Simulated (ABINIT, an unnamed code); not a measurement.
# BaZrO3 (Pm-3m): response to strain, field and displacements, part 3 of 4

How stiff is BaZrO3 (Pm-3m), and how do its ions respond?

ABINIT 10.8.3; DFT LDA, scalar-relativistic, plane waves, PseudoDojo norm-conserving pseudopotentials.

So far, mean static dielectric tensor (ions relaxed, fixed cell): step 7 (zone-centre analysis) 62.7. The relaxed cell has a = 4.150 Å (conventional setting).

### 8. Sum rules set otherwise (asr 0)

Without the rule the raw error of the acoustic modes shows.

anaddb.abi

```
ddb_filepath "gamma_DDB"
output_file "anaddb.abo"
outdata_prefix "anaddb"
asr 0
chneut 0
enunit 2
eivec 1
nph1l 1
qph1l 0.0 0.0 0.0 1.0
dieflag 3
nph2l 3
qph2l 
    1.0 0.0 0.0 0.0
    0.0 0.0 1.0 0.0
    1.0 1.0 1.0 0.0
elaflag 3
instrflag 1
```

mrgddb.in

```
gamma_DDB
merged
2
dfpt_gammao_DS2_DDB
gso_DDB
```

The run is started by

```sh
$ mrgddb < mrgddb.in > mrgddb.log
$ OMP_NUM_THREADS=1 anaddb anaddb.abi > anaddb.log
```

anaddb.abo, the main output file:

```text
[banners, grids, parts of the stress and lines that vanish by symmetry left out]
-outvars_anaddb: echo values of input variables ----------------------

 Flags :
[...]
Dielectric Tensor and Effective Charges
[...]
Effective charge tensors after
[...]
Phonon wavevector (reduced coordinates) :  0.00000  0.00000  0.00000
 Phonon energies in Hartree :
[...]
Phonon energies in meV     :
-  6.090848E-02  6.090851E-02  6.090859E-02  1.215192E+01  1.215192E+01
-  1.215192E+01  2.157463E+01  2.157463E+01  2.157463E+01  2.425495E+01
-  2.425495E+01  2.425495E+01  6.503512E+01  6.503512E+01  6.503512E+01
 Phonon frequencies in cm-1    :
-  4.912600E-01  4.912602E-01  4.912609E-01  9.801186E+01  9.801186E+01
-  9.801186E+01  1.740111E+02  1.740111E+02  1.740111E+02  1.956294E+02
-  1.956294E+02  1.956294E+02  5.245436E+02  5.245436E+02  5.245436E+02
 Phonon frequencies in Thz     :
-  1.472760E-02  1.472761E-02  1.472763E-02  2.938322E+00  2.938322E+00
-  2.938322E+00  5.216721E+00  5.216721E+00  5.216721E+00  5.864822E+00
-  5.864822E+00  5.864822E+00  1.572542E+01  1.572542E+01  1.572542E+01
 Phonon energies in Kelvin  :
-  7.068136E-01  7.068139E-01  7.068148E-01  1.410172E+02  1.410172E+02
-  1.410172E+02  2.503631E+02  2.503631E+02  2.503631E+02  2.814670E+02
-  2.814670E+02  2.814670E+02  7.547012E+02  7.547012E+02  7.547012E+02
[...]
-  1  0.00000000E+00  0.00000000E+00  1.40846997E-03
-     0.00000000E+00  0.00000000E+00  0.00000000E+00
-  2  0.00000000E+00  0.00000000E+00  1.40840934E-03
-     0.00000000E+00  0.00000000E+00  0.00000000E+00
-  3  0.00000000E+00  0.00000000E+00  1.40831199E-03
-     0.00000000E+00  0.00000000E+00  0.00000000E+00
-  4  0.00000000E+00  0.00000000E+00  1.40831199E-03
-     0.00000000E+00  0.00000000E+00  0.00000000E+00
-  5  0.00000000E+00  0.00000000E+00  1.40835542E-03
-     0.00000000E+00  0.00000000E+00  0.00000000E+00
[...]
-  1  0.00000000E+00 -1.40846997E-03  0.00000000E+00
-     0.00000000E+00  0.00000000E+00  0.00000000E+00
-  2  0.00000000E+00 -1.40840934E-03  0.00000000E+00
-     0.00000000E+00  0.00000000E+00  0.00000000E+00
-  3  0.00000000E+00 -1.40831199E-03  0.00000000E+00
-     0.00000000E+00  0.00000000E+00  0.00000000E+00
-  4  0.00000000E+00 -1.40835542E-03  0.00000000E+00
-     0.00000000E+00  0.00000000E+00  0.00000000E+00
-  5  0.00000000E+00 -1.40831199E-03  0.00000000E+00
-     0.00000000E+00  0.00000000E+00  0.00000000E+00
[...]
-  1  1.40846997E-03  0.00000000E+00  0.00000000E+00
-     0.00000000E+00  0.00000000E+00  0.00000000E+00
-  2  1.40840934E-03  0.00000000E+00  0.00000000E+00
-     0.00000000E+00  0.00000000E+00  0.00000000E+00
-  3  1.40835542E-03  0.00000000E+00  0.00000000E+00
-     0.00000000E+00  0.00000000E+00  0.00000000E+00
-  4  1.40831199E-03  0.00000000E+00  0.00000000E+00
-     0.00000000E+00  0.00000000E+00  0.00000000E+00
[...]
-  5  1.39250768E-03  0.00000000E+00  0.00000000E+00
-     0.00000000E+00  0.00000000E+00  0.00000000E+00
[...]
-     1          0.000000     0.000000     0.004268     0.004268
-     2          0.000000    -0.004268     0.000000     0.004268
[...]
-   1     Real    0.0000E+00  0.0000E+00  1.8066E-10  0.0000E+00  0.0000E+00  0.0000E+00  1.8066E-10
[...]
-   2     Real    0.0000E+00  1.8066E-10  0.0000E+00  0.0000E+00  0.0000E+00  0.0000E+00  1.8066E-10
[...]
-   3     Real    1.8066E-10  0.0000E+00  0.0000E+00  0.0000E+00  0.0000E+00  0.0000E+00  1.8066E-10
[...]
-   4     Real    0.0000E+00  3.2502E-13  2.9828E-04 -1.5399E-14 -4.6650E-10  9.8461E-09  2.9828E-04
[...]
-   5     Real    9.9988E-14  2.9828E-04  3.2502E-13  5.4612E-09 -1.8027E-13 -9.8461E-09  2.9828E-04
[...]
-   6     Real    2.9828E-04  9.9987E-14  0.0000E+00 -5.4611E-09  4.6668E-10  0.0000E+00  2.9828E-04
[...]
-   7     Real    0.0000E+00  0.0000E+00  0.0000E+00  0.0000E+00  0.0000E+00  0.0000E+00  0.0000E+00
[...]
-   8     Real    0.0000E+00  0.0000E+00  0.0000E+00  0.0000E+00  0.0000E+00  0.0000E+00  0.0000E+00
[...]
-   9     Real    0.0000E+00  0.0000E+00  0.0000E+00  0.0000E+00  0.0000E+00  0.0000E+00  0.0000E+00
[...]
-  10     Real    0.0000E+00  3.8937E-14  4.9863E-04  0.0000E+00 -5.9473E-10  4.4063E-09  4.9863E-04
[...]
-  11     Real    2.0087E-13  4.9863E-04  3.8937E-14 -1.0008E-08  8.8438E-14 -4.4063E-09  4.9863E-04
[...]
-  12     Real    4.9863E-04  2.0087E-13  0.0000E+00  1.0008E-08  5.9464E-10  1.1935E-14  4.9863E-04
[...]
-  13     Real    0.0000E+00  0.0000E+00  5.2344E-04  0.0000E+00  0.0000E+00  0.0000E+00  5.2344E-04
[...]
-  14     Real    0.0000E+00  5.2344E-04  0.0000E+00  8.6170E-10  0.0000E+00  0.0000E+00  5.2344E-04
[...]
-  15     Real    5.2344E-04  0.0000E+00  0.0000E+00 -8.6170E-10  0.0000E+00  0.0000E+00  5.2344E-04
[...]
Phonon at Gamma, with non-analyticity in the
[...]
Phonon energies in Hartree :
[...]
Phonon energies in meV     :
[...]
Phonon frequencies in cm-1    :
[...]
Phonon frequencies in Thz     :
[...]
Phonon energies in Kelvin  :
[...]
-  1.982579E+02  2.503631E+02  2.503631E+02  2.503631E+02  2.814670E+02
-  2.814670E+02  5.267872E+02  7.547012E+02  7.547012E+02  1.026661E+03
[...]
-  1  0.00000000E+00  0.00000000E+00  1.40846997E-03
-     0.00000000E+00  0.00000000E+00  0.00000000E+00
-  2  0.00000000E+00  0.00000000E+00  1.40840934E-03
-     0.00000000E+00  0.00000000E+00  0.00000000E+00
-  3  0.00000000E+00  0.00000000E+00  1.40831199E-03
-     0.00000000E+00  0.00000000E+00  0.00000000E+00
-  4  0.00000000E+00  0.00000000E+00  1.40831199E-03
-     0.00000000E+00  0.00000000E+00  0.00000000E+00
-  5  0.00000000E+00  0.00000000E+00  1.40835542E-03
-     0.00000000E+00  0.00000000E+00  0.00000000E+00
[...]
Phonon at Gamma, with non-analyticity in the
[...]
Phonon energies in Hartree :
[...]
Phonon energies in meV     :
-  6.090851E-02  6.090859E-02  6.136387E-02  1.215192E+01  1.215192E+01
-  1.708454E+01  2.157463E+01  2.157463E+01  2.157463E+01  2.425495E+01
-  2.425495E+01  4.539501E+01  6.503512E+01  6.503512E+01  8.847076E+01
 Phonon frequencies in cm-1    :
-  4.912602E-01  4.912609E-01  4.949330E-01  9.801186E+01  9.801186E+01
[...]
Phonon frequencies in Thz     :
[...]
Phonon energies in Kelvin  :
[...]
Phonon at Gamma, with non-analyticity in the
[...]
Phonon energies in Hartree :
[...]
Phonon energies in meV     :
[...]
Phonon frequencies in cm-1    :
[...]
Phonon frequencies in Thz     :
[...]
Phonon energies in Kelvin  :
[...]
-  1.982579E+02  2.503631E+02  2.503631E+02  2.503631E+02  2.814670E+02
-  2.814670E+02  5.267872E+02  7.547012E+02  7.547012E+02  1.026661E+03
[...]
-  4  1.11883335E-03  2.86685693E-03 -3.84208884E-04
-     0.00000000E+00  0.00000000E+00  0.00000000E+00
-  5  1.11883335E-03 -7.34624467E-04  1.49936729E-03
-     0.00000000E+00  0.00000000E+00  0.00000000E+00
[...]
Direction                     Dielectric constant
[...]
Elastic Tensor (clamped ion) (unit:10^2GP):
[...]
Elastic Tensor (relaxed ion) (unit:10^2GP):
[...]
0.0000000  -0.0000000   0.0000000  -0.0000000   1.1193573   0.0000000
   0.0000000   0.0000000  -0.0000000  -0.0000000   0.0000000   1.1193574
-
```

This step gave:

```
mean static dielectric constant : 62.60
```

Zone-centre frequencies as printed; negative means imaginary. Modes:

```tsv
mode	frequency (cm⁻¹)
1	0.49
2	0.49
3	0.49
4	98.01
5	98.01
6	98.01
7	174
8	174
9	174
10	195.6
11	195.6
12	195.6
13	524.5
14	524.5
15	524.5
```

### 9. Cross-check with the unnamed code

The same cell goes through another code at the same cutoff. The files are of one family, but the unnamed code's library holds files of its own making for some heavy elements, so those for Ba may differ. Its k mesh is centred on Γ.

This step: DFT LDA, scalar-relativistic, plane waves, norm-conserving pseudopotentials of its library (PseudoDojo's, some remade) (unnamed code).

input.yaml

```yaml
crystal:
  lattice:
    - [4.1497159941, 0.0, 0.0]
    - [0.0, 4.1497159941, 0.0]
    - [0.0, 0.0, 4.1497159941]
  atoms:
    - { symbol: Ba, position: [0.0, 0.0, 0.0] }
    - { symbol: Zr, position: [0.5, 0.5, 0.5] }
    - { symbol: O, position: [0.0, 0.5, 0.5] }
    - { symbol: O, position: [0.5, 0.0, 0.5] }
    - { symbol: O, position: [0.5, 0.5, 0.0] }
kpoints:
  mp_grid: { grid: [6, 6, 6] }
hamiltonian:
  xc: lda
  pseudopotentials: { kind: nc, accuracy: standard }
scf:
  occupations: { method: fixed }
output:
  eigenvalues: true
basis:
  ecutwfc: 1197.301
phonons:
  method: dfpt
  dielectric: true
  rigid_motions: translations
```

The run is started by

```sh
$ dft run input.yaml --threads 16 --pin off --max-ram 32768MiB --backend cpu --events-out ev --progress --plain --runs-dir out
```

The program printed:

```text
Engine: dft, aarch64-unknown-linux-gnu
Pseudopotentials: kind: nc
Pseudopotential: Ba, nc, valence charge 10, recommended cutoff 770 eV (normal), Ba.nc.paw (PseudoDojo's, or run here from an input of PseudoDojo's; its table is named by hamiltonian.pseudopotentials.accuracy)
Pseudopotential: Zr, nc, valence charge 12, recommended cutoff 952.398519 eV (normal), Zr.nc.paw (PseudoDojo's, or run here from an input of PseudoDojo's; its table is named by hamiltonian.pseudopotentials.accuracy)
Pseudopotential: O, nc, valence charge 6, recommended cutoff 1142.878222 eV (normal), O.nc.paw (PseudoDojo's, or run here from an input of PseudoDojo's; its table is named by hamiltonian.pseudopotentials.accuracy)
Functional definition: SPW92
  exchange = slater_x
  correlation = pw_c
Crystal: 5 atoms, lattice volume = 71.459 Å³
Basis set: ecut = 1197.301 eV, 6763 PW (Γ), exchange–correlation on 96×96×96 points (8 copies of the dense FFT grid, shifted against one another)
Bands: 25, of which v1, the nominal top of the filled ones, is band 20 counted from 1 (19 counted from 0)
Symmetry: 48 space group operations
k-points: 80 of 216 (irreducible under 2 space group operations, time reversal used)
Non-local potential: Ba, projectors of the file, l = 0: 2, l = 1: 2, l = 2: 2, l = 3: 2
Non-local potential: Zr, projectors of the file, l = 0: 2, l = 1: 2, l = 2: 2
Non-local potential: O, projectors of the file, l = 0: 2, l = 1: 2, l = 2: 1
Initial density: superposition of atomic densities (chi_scale 0.1, normalization cell, long waves kept (reshape's long-wave potential 0.00 eV rms))
Initial wavefunctions: pseudopotential atomic-orbital guess
Functional: x = slater, c = lda
SCF iter   1: F=—  HF=-3501.866672 eV  |F-HF|=—  |Δ(HF+E_count)|=         —  Δρ=5.11e-2  dr2=1.23e0  ethr=3.10e-3  ⟨swp⟩=7.4  Hψ=9280  notcnv=0  defer=184
preconditioner: auto → Resta (q_TF=auto, 2.477 Å⁻¹)  ε∞=3.8  [insulator: Δε(μ)=2.893 eV  Ē_g=16.150 eV  n_scr=18 (ndim 8)  ℏωp=27.1 eV  f_vac=0.000  ε∞_Penn≈3.8]
SCF iter   2: F=—  HF=-3501.552610 eV  |F-HF|=—  |Δ(HF+E_count)|=   3.14e-1  Δρ=2.30e-2  dr2=3.49e-1  ethr=3.08e-3  ⟨swp⟩=3.3  Hψ=3594  notcnv=0  defer=200
SCF iter   3: F=—  HF=-3501.459410 eV  |F-HF|=—  |Δ(HF+E_count)|=   9.32e-2  Δρ=1.35e-2  dr2=8.99e-2  ethr=8.73e-4  ⟨swp⟩=3.9  Hψ=3613  notcnv=0  defer=211
SCF iter   4: F=—  HF=-3501.438639 eV  |F-HF|=—  |Δ(HF+E_count)|=   2.08e-2  Δρ=2.41e-3  dr2=1.78e-3  ethr=2.25e-4  ⟨swp⟩=3.2  Hψ=3470  notcnv=0  defer=215
SCF iter   5: F=—  HF=-3501.438917 eV  |F-HF|=—  |Δ(HF+E_count)|=   2.78e-4  Δρ=6.62e-4  dr2=1.44e-4  ethr=4.46e-6  ⟨swp⟩=2.9  Hψ=3771  notcnv=0  defer=232
SCF iter   6: F=—  HF=-3501.438899 eV  |F-HF|=—  |Δ(HF+E_count)|=   1.85e-5  Δρ=1.19e-4  dr2=3.77e-6  ethr=3.60e-7  ⟨swp⟩=2.4  Hψ=3337  notcnv=0  defer=229
SCF iter   7: F=—  HF=-3501.439070 eV  |F-HF|=—  |Δ(HF+E_count)|=   1.72e-4  Δρ=1.98e-5  dr2=1.67e-7  ethr=9.43e-9  ⟨swp⟩=2.4  Hψ=3657  notcnv=0  defer=229
SCF iter   8: F=—  HF=-3501.439070 eV  |F-HF|=—  |Δ(HF+E_count)|=   6.43e-9  Δρ=4.48e-6  dr2=9.64e-9  ethr=4.19e-10  ⟨swp⟩=2.2  Hψ=3252  notcnv=0  defer=229
SCF iter   9: F=—  HF=-3501.439070 eV  |F-HF|=—  |Δ(HF+E_count)|=   1.16e-9  Δρ=5.53e-7  dr2=1.48e-10  ethr=2.41e-11  ⟨swp⟩=2.0  Hψ=3496  notcnv=0  defer=229
SCF iter  10: F=-3501.439070 eV  HF=-3501.439070 eV  |F-HF|=2.05e-11  |Δ(HF+E_count)|=  3.41e-11  Δρ=2.29e-7  dr2=2.45e-11  ethr=1.00e-12  ⟨swp⟩=23.0  Hψ=20877  notcnv=0
SCF 1 converged in 10 iterations: F = -3501.439070 eV  dr2 = 2.45e-11
DFPT response loops at Γ: preconditioner auto → none (the input reference at scf.mixing.eps_inf says where Resta's filter doesn't serve); β = 0.50; Broyden in place of MSR1
── the response to a field inside a basis, on 6×6×6 k-points: an SCF that follows is theirs, and a resumed run solves both again ──
Bands: 21, of which v1, the nominal top of the filled ones, is band 20 counted from 1 (19 counted from 0)
k-points: 10 of 216
Initial density: handed on by an earlier stage of this run
Initial wavefunctions: pseudopotential atomic-orbital guess (no wavefunctions were taken with the density)
Eigensolver: Dense (10 Hₖ)
SCF iter   1: F=—  HF=-3501.428433 eV  |F-HF|=—  |Δ(HF+E_count)|=         —  Δρ=1.65e-4  dr2=2.02e-6  ethr=1.00e-1
preconditioner: auto → Resta (q_TF=auto, 2.477 Å⁻¹)  ε∞=4.3  [insulator: Δε(μ)=3.604 eV  Ē_g=15.011 eV  n_scr=18 (ndim 8)  ℏωp=27.1 eV  f_vac=0.000  ε∞_Penn≈4.3]
SCF iter   2: F=—  HF=-3501.428435 eV  |F-HF|=—  |Δ(HF+E_count)|=   1.90e-6  Δρ=8.54e-5  dr2=4.84e-7  ethr=5.06e-9
SCF iter   3: F=—  HF=-3501.428436 eV  |F-HF|=—  |Δ(HF+E_count)|=   7.67e-7  Δρ=1.84e-5  dr2=1.47e-7  ethr=1.21e-9
SCF iter   4: F=-3501.428436 eV  HF=-3501.428436 eV  |F-HF|=3.40e-10  |Δ(HF+E_count)|=   2.07e-8  Δρ=1.69e-6  dr2=6.86e-10  ethr=3.68e-10
SCF 1 converged in 4 iterations: F = -3501.428436 eV  dr2 = 6.86e-10
DFPT response loops at Γ: mixed as the last ones told, above
SCF converged after 10 iterations
Free energy (F): -3501.439070 eV
Harris-Foulkes:  -3501.439070 eV  (|F-HF|=2.05e-11)
Internal energy: -3501.439070 eV  (E = F + TS)
E sigma→0 (E₀):  -3501.439070 eV
Fermi energy:    9.909283 eV
--- Per-component energies (eV) ---
  E_band       = -82.450107
  E_kinetic    = 1476.723951
  E_local      = -2160.658484  (includes V_loc(G=0)·N_el)
  E_nonlocal   = 34.463150
  E_hartree    = 660.435586
  E_xc         = -791.606171
  E_vxc        = -753.849743  (∫ρ·V_xc dr)
  E_ewald      = -2720.797102
  E_smearing   = -0.000000  (= −TS)
  E_closure    = -0.000000  (closes the sum)
  Σ components = -3501.439070   (vs F -3501.439070, Δ=0.00e0)
--- Band table (eV; the first three rows and the last of 80) ---
  k-point 0: bands = [... 16 lower, 8.8555, 9.7592, 9.7592, 9.7592, 13.1105, 13.1105, 13.1105, 14.5914, ... 1 higher]
  k-point 1: bands = [... 16 lower, 8.6569, 9.0699, 9.6731, 9.6731, 13.1973, 13.7506, 13.7506, 15.0329, ... 1 higher]
  k-point 2: bands = [... 16 lower, 8.3114, 8.3341, 9.5702, 9.5702, 13.3921, 15.0358, 15.0358, 15.9510, ... 1 higher]
  k-point 79: bands = [... 16 lower, 7.3954, 9.9093, 9.9093, 9.9093, 16.0687, 16.0687, 16.0687, 17.1417, ... 1 higher]
--- Phonons (Γ-DFPT): 4 representative perturbations + reference, on 80 of 216 k-points (Σ response iterations 13) ---
  k mesh reduced under 2 symmetry operations, with k and −k counted as one. Each operation leaves every solved perturbation unchanged. A smaller set is not considered because the run solves the response to a homogeneous field
  ASR residual: 3.580e-4 → 0.000e0 eV/Å²; symmetrization residual: 3.370e-6 eV/Å²
  ASR residual per site (eV/Å²): 9.56e-5 2.39e-4 3.58e-4 3.58e-4 3.58e-4
  Γ frequencies (cm⁻¹): 0.00 0.00 0.00 88.73 88.73 88.73 167.14 167.14 167.14 193.10 193.10 193.10 524.52 524.52 524.52
  ε∞ (high-frequency dielectric tensor):
        4.894045    -0.000000     0.000000
       -0.000000     4.894045     0.000000
        0.000000     0.000000     4.894045
  ε⁰ (static dielectric tensor: ions relaxed, cell fixed):
       74.568695    -0.000000     0.000000
       -0.000000    74.568695    -0.000000
        0.000000    -0.000000    74.568695
  ε⁰ − ε∞ (ionic part):
       69.674650    -0.000000     0.000000
       -0.000000    69.674650    -0.000000
        0.000000    -0.000000    69.674650
  softest optical mode at Γ: 88.73 cm⁻¹; the repairs (sum rule, projections) moved no ω² at Γ by more than (2.64 cm⁻¹)²
  Born effective charges Z* (e; rows j = field, columns β = displacement):
    site 0:
         2.74515   -0.00000   -0.00000
         0.00000    2.74515    0.00000
         0.00000   -0.00000    2.74515
    site 1:
         6.09968   -0.00000   -0.00000
         0.00000    6.09968    0.00000
         0.00000    0.00000    6.09968
    site 2:
        -4.78028    0.00000    0.00000
         0.00000   -2.03227    0.00000
         0.00000   -0.00000   -2.03227
    site 3:
        -2.03227   -0.00000   -0.00000
        -0.00000   -4.78028    0.00000
         0.00000   -0.00000   -2.03227
    site 4:
        -2.03227    0.00000    0.00000
        -0.00000   -2.03227    0.00000
         0.00000   -0.00000   -4.78028
  Z* charge neutrality: 8.621e-3 e pre-enforcement
  solved inside a basis spanned on kpoints, on 6×6×6 k-points, its susceptibility summed on 10×10×10: ε∞ is read to err by 1.5e-2, Z* by 3.2e-2 e (field_mesh: kpoints solves on kpoints); Z* is corrected for what the basis lacks
  optical modes at Γ without the LO–TO term, one row a degenerate level:
      ω (cm⁻¹)  modes    IR ((D/Å)²/amu)
         88.73      3            40.6349
        167.14      3             0.0000
        193.10      3            59.7093
        524.52      3            66.2722
  optical modes at Γ + LO–TO along q̂ = [1.0000, 0.0000, 0.0000]:
      ω (cm⁻¹)  modes    IR ((D/Å)²/amu)
         88.73      2            27.0899
        135.30      1             0.1493
        167.14      3             0.0000
        193.10      2            39.8062
        363.63      1             6.4536
        524.52      2            44.1815
        713.06      1            48.9359
  optical modes at Γ + LO–TO along q̂ = [0.0000, 1.0000, 0.0000]:
      ω (cm⁻¹)  modes    IR ((D/Å)²/amu)
         88.73      2            27.0899
        135.30      1             0.1493
        167.14      3             0.0000
        193.10      2            39.8062
        363.63      1             6.4536
        524.52      2            44.1815
        713.06      1            48.9359
  optical modes at Γ + LO–TO along q̂ = [0.0000, 0.0000, 1.0000]:
      ω (cm⁻¹)  modes    IR ((D/Å)²/amu)
         88.73      2            27.0899
        135.30      1             0.1493
        167.14      3             0.0000
        193.10      2            39.8062
        363.63      1             6.4536
        524.52      2            44.1815
        713.06      1            48.9359
```

Wall time 34 s (16 threads); peak memory 3.2 GiB.

This step gave:

```
gap on the k-mesh                                : 3.201 eV
sum-rule residual before enforcement             : 3.58e-4 eV/Å²
miss of the charge sum rule                      : 0.008621 e
estimated error of the dielectric tensor         : 0.01479
estimated error of the Born charges              : 0.03211 e
lowest optical zone-centre mode                  : 88.73 cm⁻¹
mean high-frequency dielectric constant          : 4.894
largest Born charge in size (third of the trace) : 6.100 e
mean static dielectric constant                  : 74.57
highest mode moved by the LO-TO term             : 713.1 cm⁻¹
```

Transverse modes. Infrared lines, with heights relative to the strongest:

```tsv
position (cm⁻¹)	label	IR intensity ((D/Å)²/amu), degenerate modes summed, relative
89	T1u	61
167	T2u	0.0
193	T1u	90
524	T1u	100
```

### 10. The two compared: ABINIT PseudoDojo and the unnamed code, library NC

Worked out from the results:

* root-mean-square difference: 5.9 cm⁻¹
* largest difference: 9.27 cm⁻¹

Optical modes, paired by symmetry label. Frequencies side by side, by row:

```tsv
q (reciprocal lattice)	mode	ABINIT PseudoDojo (cm⁻¹)	unnamed code, library NC (cm⁻¹)
0 0 0	4	98	88.73
0 0 0	5	98	88.73
0 0 0	6	98	88.73
0 0 0	7	174	167.1
0 0 0	8	174	167.1
0 0 0	9	174	167.1
0 0 0	10	195.6	193.1
0 0 0	11	195.6	193.1
0 0 0	12	195.6	193.1
0 0 0	13	524.5	524.5
0 0 0	14	524.5	524.5
0 0 0	15	524.5	524.5
```

The two runs side by side. Further quantities:

```tsv
quantity	ABINIT PseudoDojo	unnamed code, library NC
mean ε∞	4.886	4.894
largest Born charge in size (e; the first before, the second after the charge sum rule)	6.107	6.1
summed IR intensity ((D/Å)²/amu)	166.7	166.6
```

At the zone centre the largest difference (acoustic modes at Γ apart) is 2 % of the highest mode, but 9 % of the mode at 98 cm⁻¹ on which it sits.

[end of part 3 of 4]

[Host names and launcher messages were left out of these logs when they were recorded.]

[Logs are printed without paths, hosts, clocks, repeated set-up lines and the standing remarks that a program may print on its own settings, such as how far it seeks lower states.]

[Hosts, paths, dates, database ids (printed as entryN), source tags and the programs' standing remarks are cut or masked in the printed files.]
